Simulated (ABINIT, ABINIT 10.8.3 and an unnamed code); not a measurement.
## AlHO2 (Pmn2_1): one GW calculation in two programs

Aim: repeat a many-body step on AlHO2 (Pmn2_1) in a second program.

Main program and level: ABINIT 10.8.3 and the unnamed code; LDA and many-body steps on it, plane waves.

## (1) Set-up

The structure is orthorhombic, space group Pmn2_1 (No. 31). Conventional cell: a = 2.832 Å, b = 4.224 Å, c = 4.712 Å, α = 90.00°, β = 90.00°, γ = 90.00°. Nearest to Al lie 6 O at 1.86 to 2.03 Å. H has 1 O at 1.05 Å nearest. Nearest to O lie 1 H at 1.50 Å and 3 Al at 1.86 to 1.88 Å. O has 1 H at 1.05 Å and 3 Al at 1.96 to 2.03 Å nearest. Farther neighbours and most contacts between anions are not listed.

The cell and positions come from the Crystallography Open Database and are kept as given unless a step says otherwise.

## (2) Empty states on the mesh, 4×2×2 mesh, 115 bands

This step: ABINIT 10.8.3; DFT, LDA, plane waves, norm-conserving pseudopotentials.

The sums over transitions need many empty states on a uniform mesh; this step solves for them.

Input file run.abi:

```
acell 3*1.0 Angstrom
rprim 
  2.832030000000 0.000000000000 0.000000000000
  0.000000000000 4.224170000000 0.000000000000
  0.000000000000 0.000000000000 4.712470000000
ntypat 3
znucl 13 1 8
natom 8
typat 1 1 2 2 3 3 3 3
xred 
  0.000000000000 0.725100000000 0.000000000000
  0.500000000000 0.274900000000 0.500000000000
  0.000000000000 0.800200000000 0.483400000000
  0.500000000000 0.199800000000 0.983400000000
  0.000000000000 0.501300000000 0.656000000000
  0.500000000000 0.498700000000 0.156000000000
  0.000000000000 0.000800000000 0.353000000000
  0.500000000000 0.999200000000 0.853000000000
pp_dirpath "pseudos"
pseudos "Al.upf, H.upf, O.upf"
ecut 36
ngkpt 4 2 2
nshiftk 1
shiftk 0 0 0
kptopt 1
chksymbreak 0
irdden 1
istwfk *1
nband 115
prtvol 0
optdriver 6
gwr_task "HDIAGO"
paral_kgb 0
occopt 1
indata_prefix "in"
outdata_prefix "out"
tmpdata_prefix "tmp"
```

The run is started by

```bash
OMP_NUM_THREADS=1 mpirun -n 4 abinit run.abi > log
```

Output:

```text
.Version 10.8.3 of ABINIT. v10.8.2 released Aug 2026.

 Symmetries : space group Pm n 2_1 (# 31); Bravais oP (primitive ortho.)
[... echo of the input left out ...]
== DATASET  1 ==================================================================
-   mpi_nproc: 4, omp_nthreads: 1 (-1 if OMP is not activated)

--- !DatasetInfo
iteration_state: {dtset: 1, }
dimensions: {natom: 8, nkpt: 12, mband: 115, nsppol: 1, nspinor: 1, nspden: 1, mpw: 3944, }
cutoff_energies: {ecut:  36.0, pawecutdg:  -1.0, }
[...]
Direct band gap semiconductor
 Fundamental gap:     6.011 (eV)
   VBM:     4.487 (eV) at k: [ 0.0000E+00,  0.0000E+00,  0.0000E+00]
   CBM:    10.499 (eV) at k: [ 0.0000E+00,  0.0000E+00,  0.0000E+00]
 Direct gap:         6.011 (eV) at k: [ 0.0000E+00,  0.0000E+00,  0.0000E+00]

== END DATASET(S) ==============================================================
================================================================================

 -outvars: echo values of variables after computation  --------
           etotal      0.0000000000E+00
            nband         115
             nkpt          12
          spgroup          31
 [... the other variables as echoed above ...]

 Calculation completed.
```

The job ended after 3.3 min (4 MPI ranks of Arm Neoverse N1, shared host; peak memory 3.6 GiB; 13 min of CPU time).

Numbers from this step:

```
gap                                                           : 6.011 eV
k of the valence top                                          : 0, 0, 0
k of the conduction bottom                                    : 0, 0, 0
least direct gap                                              : 6.011 eV
k points computed                                             : 12
lowest point of the top converged band, above the valence top : 69.8400 eV
```

On this mesh the gap is 6.011 eV.

The density comes from a self-consistent run that is not shown.

## (3) Screening, 4×2×2 mesh, 53 bands, screening to 114.3 eV

The RPA dielectric matrix is built and inverted for each q.

This step: RPA screening on LDA, plane waves, norm-conserving pseudopotentials.

Changes to run.abi since step 2:

```diff
@@ -26,10 +26,11 @@
 chksymbreak 0
-irdden 1
 istwfk *1
-nband 115
-prtvol 0
-optdriver 6
-gwr_task "HDIAGO"
-paral_kgb 0
 occopt 1
+irdwfk 1
+optdriver 3
+nband 53
+ecuteps 4.2
+inclvkb 2
+awtr 1
+symchi 1
 indata_prefix "in"
```

Output:

```text
.Version 10.8.3 of ABINIT. v10.8.2 released Aug 2026.

 Symmetries : space group Pm n 2_1 (# 31); Bravais oP (primitive ortho.)
[... echo of the input left out ...]
== DATASET  1 ==================================================================
-   mpi_nproc: 4, omp_nthreads: 1 (-1 if OMP is not activated)

--- !DatasetInfo
iteration_state: {dtset: 1, }
dimensions: {natom: 8, nkpt: 12, mband: 53, nsppol: 1, nspinor: 1, nspden: 1, mpw: 3944, }
cutoff_energies: {ecut:  36.0, pawecutdg:  -1.0, }
electrons: {nelect:   3.20000000E+01, charge:   0.00000000E+00, occopt:   1.00000000E+00, tsmear:   1.00000000E-02, }

 SCREENING: Calculation of the susceptibility and dielectric matrices

 Based on a program developped by R.W. Godby, V. Olevano, G. Onida, and L. Reining.
 Incorporated in ABINIT by V. Olevano, G.-M. Rignanese, and M. Torrent.
.Using double precision arithmetic ; gwpc =  8

[... cell and pseudopotentials left out ...]
--------------------------------------------------------------------------------

 ==== K-mesh for the wavefunctions ====
 Number of points in the irreducible wedge :    12
[... list of points left out ...]
 Together with  4 symmetry operations and time-reversal symmetry
 yields    16 points in the full Brillouin Zone.

 ==== Q-mesh for the screening function ====
 Number of points in the irreducible wedge :    12
[... list of points left out ...]
 Together with  4 symmetry operations and time-reversal symmetry
 yields    16 points in the full Brillouin Zone.

 setmesh: FFT mesh size selected  =    20x   30x   36
          total number of points  =        21600

 vcoul_init : cutoff-mode = AUXILIARY_FUNCTION
 q-points for optical limit:   1
     1)      0.000010    0.000020    0.000030

- screening: taking advantage of time-reversal symmetry
- Maximum band index for partially occupied states nbvw = 16
- Remaining bands to be divided among processors   nbcw = 37
- Number of bands treated by each node ~9

 Number of electrons calculated from density =   32.0000; Expected =   32.0000
 average of density, n =  0.084113
 r_s =    1.4158
 omega_plasma =   27.9762 [eV]

 calculating chi0 at frequencies [eV] :
  1    0.000000E+00    0.000000E+00
  2    0.000000E+00    2.797618E+01

--------------------------------------------------------------------------------
  q-point number  1        q = ( 0.000000, 0.000000, 0.000000) [r.l.u.]
--------------------------------------------------------------------------------
[... chi0 elements left out ...]
 For q-point:  0.000010 0.000020 0.000030
  dielectric constant =   3.1203
  dielectric constant without local fields =   3.3063

  Average fulfillment of the sum rule on Im[epsilon] for q-point    1 :     39.13  [%]
[... wings left out ...]
  q-point number  2        q = ( 0.250000, 0.000000, 0.000000) [r.l.u.]
--------------------------------------------------------------------------------
[... chi0 elements left out ...]
  Average fulfillment of the sum rule on Im[epsilon] for q-point    2 :     51.23  [%]

 [... 10 further q-points ...]
```

Wall time 30 s (4 MPI ranks); peak memory 0.86 GiB; 2 min of CPU time.

This step gave:

* ε∞ with local fields, on this mesh, along the program's q direction: 3.120
* the same without local fields: 3.306
* plasma frequency: 27.98 eV
* plane waves in the screening matrix: 163

Local fields lower ε∞ by 6 %. On a Γ-centred mesh this coarse the value itself is usually too large, while a short band sum pulls it down.

## (4) ABINIT, norm-conserving, Godby-Needs plasmon pole

The self-energy is evaluated for the states that the input lists, and the levels follow from it, in one-shot runs by the linearised quasiparticle equation.

This step: G0W0 on LDA, plane waves, norm-conserving pseudopotentials.

Changes to run.abi since step 3:

```diff
@@ -29,8 +29,15 @@
 irdwfk 1
-optdriver 3
+optdriver 4
 nband 53
+gwcalctyp 0
+ecutsigx 36
+symsigma 1
+nkptgw 1
+kptgw 
+  0.0000000000 0.0000000000 0.0000000000
+bdgw 
+  15 18
 ecuteps 4.2
-inclvkb 2
-awtr 1
-symchi 1
+irdscr 1
+ppmodel 1
 indata_prefix "in"
```

Output:

```text
.Version 10.8.3 of ABINIT. v10.8.2 released Aug 2026.

 Symmetries : space group Pm n 2_1 (# 31); Bravais oP (primitive ortho.)
[... echo of the input left out ...]
== DATASET  1 ==================================================================
-   mpi_nproc: 4, omp_nthreads: 1 (-1 if OMP is not activated)

--- !DatasetInfo
iteration_state: {dtset: 1, }
dimensions: {natom: 8, nkpt: 12, mband: 53, nsppol: 1, nspinor: 1, nspden: 1, mpw: 3944, }
cutoff_energies: {ecut:  36.0, pawecutdg:  -1.0, }
electrons: {nelect:   3.20000000E+01, charge:   0.00000000E+00, occopt:   1.00000000E+00, tsmear:   1.00000000E-02, }

 SIGMA: Calculation of the GW corrections

 Based on a program developped by R.W. Godby, V. Olevano, G. Onida, and L. Reining.
 Incorporated in ABINIT by V. Olevano, G.-M. Rignanese, and M. Torrent.
.Using double precision arithmetic ; gwpc =  8

[... cell and pseudopotentials left out ...]
--------------------------------------------------------------------------------

 ==== K-mesh for the wavefunctions ====
 Number of points in the irreducible wedge :    12
[... list of points left out ...]
 Together with  4 symmetry operations and time-reversal symmetry
 yields    16 points in the full Brillouin Zone.

 ==== Q-mesh for screening function ====
 Number of points in the irreducible wedge :    12
[... list of points left out ...]
 Together with  4 symmetry operations and time-reversal symmetry
 yields    16 points in the full Brillouin Zone.

 vcoul_init : cutoff-mode = AUXILIARY_FUNCTION
 q-points for optical limit:   1
     1)      0.000010    0.000020    0.000030
 setmesh: FFT mesh size selected  =    30x   45x   50
          total number of points  =        67500

 Number of electrons calculated from density =   32.0000; Expected =   32.0000
 average of density, n =  0.084113
 r_s =    1.4158
 omega_plasma =   27.9762 [eV]

 === KS Band Gaps ===
  >>>> For spin  1
   Minimum direct gap =   6.0114 [eV], located at k-point      :   0.0000  0.0000  0.0000
   Fundamental gap    =   6.0114 [eV], Top of valence bands at :   0.0000  0.0000  0.0000
                                       Bottom of conduction at :   0.0000  0.0000  0.0000
 SIGMA fundamental parameters:
 PLASMON POLE MODEL  1
 number of plane-waves for SigmaX                 3891
 number of plane-waves for SigmaC and W            163
 number of plane-waves for wavefunctions          3891
 number of bands                                    53
 number of independent spin polarizations            1
 number of spinorial components                      1
 number of k-points in IBZ                          12
 number of q-points in IBZ                          12
 number of symmetry operations                       4
 number of k-points in BZ                           16
 number of q-points in BZ                           16
 number of frequencies for dSigma/dE                 9
 frequency step for dSigma/dE [eV]                0.25
 number of omega for Sigma on real axis              0
 max omega for Sigma on real axis  [eV]           0.00
 zcut for avoiding poles [eV]                     0.10

 EPSILON^-1 parameters (SCR file):
 dimension of the eps^-1 matrix on file            163
 dimension of the eps^-1 matrix used               163
 number of plane-waves for wavefunctions          3891
 number of bands                                    53
 number of q-points in IBZ                          12
 number of frequencies                               2
 number of real frequencies                          1
 number of imag frequencies                          1

 matrix elements of self-energy operator (all in [eV])

 Perturbative Calculation

--- !SelfEnergy_ee
iteration_state: {dtset: 1, }
kpoint     : [   0.000,    0.000,    0.000, ]
spin       : 1
KS_gap     :    6.011
QP_gap     :    8.498
Delta_QP_KS:    2.486
data: !SigmaeeData |
     Band     E0 <VxcDFT>   SigX SigC(E0)      Z dSigC/dE  Sig(E)    E-E0       E
       15   4.265 -20.436 -25.850   4.575   0.820  -0.220 -21.124  -0.688   3.577
       16   4.487 -20.268 -25.746   4.654   0.818  -0.223 -20.942  -0.675   3.813
       17  10.499 -14.157  -8.890  -3.150   0.856  -0.168 -12.346   1.812  12.310
       18  13.455 -10.364  -4.654  -3.424   0.872  -0.147  -8.372   1.993  15.448

== END DATASET(S) ==============================================================
================================================================================

 -outvars: echo values of variables after computation  --------
           etotal      0.0000000000E+00
            nband          53
             nkpt          12
          spgroup          31
 [... the other variables as echoed above ...]

 Calculation completed.
```

Elapsed: 5.6 s, on 4 MPI ranks; peak memory 0.3 GiB; 22 s of CPU time.

This step gave:

```
G0W0 gap on the points computed              : 8.497 eV
starting gap on the mesh                     : 6.011 eV
k of the valence top                         : 0, 0, 0
k of the conduction bottom                   : 0, 0, 0
Z at the valence top                         : 0.818
Z at the conduction bottom                   : 0.856
least direct G0W0 gap on the computed points : 8.497 eV
```

The gap on the mesh goes from 6.01 eV to 8.50 eV, a correction of +2.49 eV.

## (5) Screening, 4×2×2 mesh, 53 bands, screening to 114.3 eV

This step: RPA screening on LDA, plane waves, norm-conserving pseudopotentials.

Changes to run.abi since step 4:

```diff
@@ -29,15 +29,14 @@
 irdwfk 1
-optdriver 4
+optdriver 3
 nband 53
-gwcalctyp 0
-ecutsigx 36
-symsigma 1
-nkptgw 1
-kptgw 
-  0.0000000000 0.0000000000 0.0000000000
-bdgw 
-  15 18
 ecuteps 4.2
-irdscr 1
-ppmodel 1
+inclvkb 2
+awtr 1
+symchi 1
+gwcalctyp 2
+nfreqre 16
+freqremax 40 eV
+nfreqim 8
+spmeth 1
+nomegasf 120
 indata_prefix "in"
```

Output:

```text
.Version 10.8.3 of ABINIT. v10.8.2 released Aug 2026.

 Symmetries : space group Pm n 2_1 (# 31); Bravais oP (primitive ortho.)
[... echo of the input left out ...]
== DATASET  1 ==================================================================
-   mpi_nproc: 4, omp_nthreads: 1 (-1 if OMP is not activated)

--- !DatasetInfo
iteration_state: {dtset: 1, }
dimensions: {natom: 8, nkpt: 12, mband: 53, nsppol: 1, nspinor: 1, nspden: 1, mpw: 3944, }
cutoff_energies: {ecut:  36.0, pawecutdg:  -1.0, }
electrons: {nelect:   3.20000000E+01, charge:   0.00000000E+00, occopt:   1.00000000E+00, tsmear:   1.00000000E-02, }

 SCREENING: Calculation of the susceptibility and dielectric matrices

 Based on a program developped by R.W. Godby, V. Olevano, G. Onida, and L. Reining.
 Incorporated in ABINIT by V. Olevano, G.-M. Rignanese, and M. Torrent.
.Using double precision arithmetic ; gwpc =  8

[... cell and pseudopotentials left out ...]
--------------------------------------------------------------------------------

 ==== K-mesh for the wavefunctions ====
 Number of points in the irreducible wedge :    12
[... list of points left out ...]
 Together with  4 symmetry operations and time-reversal symmetry
 yields    16 points in the full Brillouin Zone.

 ==== Q-mesh for the screening function ====
 Number of points in the irreducible wedge :    12
[... list of points left out ...]
 Together with  4 symmetry operations and time-reversal symmetry
 yields    16 points in the full Brillouin Zone.

 setmesh: FFT mesh size selected  =    20x   30x   36
          total number of points  =        21600

 vcoul_init : cutoff-mode = AUXILIARY_FUNCTION
 q-points for optical limit:   1
     1)      0.000010    0.000020    0.000030

- screening: taking advantage of time-reversal symmetry
- Maximum band index for partially occupied states nbvw = 16
- Remaining bands to be divided among processors   nbcw = 37
- Number of bands treated by each node ~9

 Number of electrons calculated from density =   32.0000; Expected =   32.0000
 average of density, n =  0.084113
 r_s =    1.4158
 omega_plasma =   27.9762 [eV]

 calculating chi0 at frequencies [eV] :
  1    0.000000E+00    0.000000E+00
  2    2.666667E+00    0.000000E+00
  3    5.333333E+00    0.000000E+00
[...]
23    0.000000E+00    7.125045E+01
 24    0.000000E+00    1.003214E+02

--------------------------------------------------------------------------------
  q-point number  1        q = ( 0.000000, 0.000000, 0.000000) [r.l.u.]
--------------------------------------------------------------------------------
[... chi0 elements left out ...]
  [... further frequencies ...]

 No. of calculated frequencies >  15, stop printing
 For q-point:  0.000010 0.000020 0.000030
  dielectric constant =   3.1361
  dielectric constant without local fields =   3.3225

  Average fulfillment of the sum rule on Im[epsilon] for q-point    1 :     39.13  [%]
[... wings left out ...]
  q-point number  2        q = ( 0.250000, 0.000000, 0.000000) [r.l.u.]
--------------------------------------------------------------------------------
[... chi0 elements left out ...]
  [... further frequencies ...]

 No. of calculated frequencies >  15, stop printing
  Average fulfillment of the sum rule on Im[epsilon] for q-point    2 :     51.23  [%]

 [... 10 further q-points ...]
```

Elapsed: 36 s, on 4 MPI ranks; peak memory 1 GiB.

This step gave:

```
ε∞ with local fields, on this mesh, along the program's q direction : 3.136
the same without local fields                                       : 3.322
plasma frequency                                                    : 27.98 eV
plane waves in the screening matrix                                 : 163
```

(Part 1 of 2 ends here.)

[Paths, hosts, dates, memory and timing lines, banners, echoed tables and standing remarks are left out of the program output.]

[Logs are printed without paths, hosts, clocks, repeated set-up lines and the standing remarks that a program may print on its own settings, such as how far it seeks lower states.]

[Runs of the session that timed out or met a known fault of the program may be left out.]

[Hosts, paths, dates, database ids (printed as entryN), source tags and the programs' standing remarks are cut or masked in the printed files.]

[G0W0 gaps are taken among the corrected bands and points alone; a level outside them can change the order at an edge.]

[Where the unnamed code stands beside ABINIT at settings called matched, ABINIT's density can come from a denser mesh and the files from another edition; pairs whose starting gaps differed by over 0.03 eV were left out, so agreement reads better than it is.]
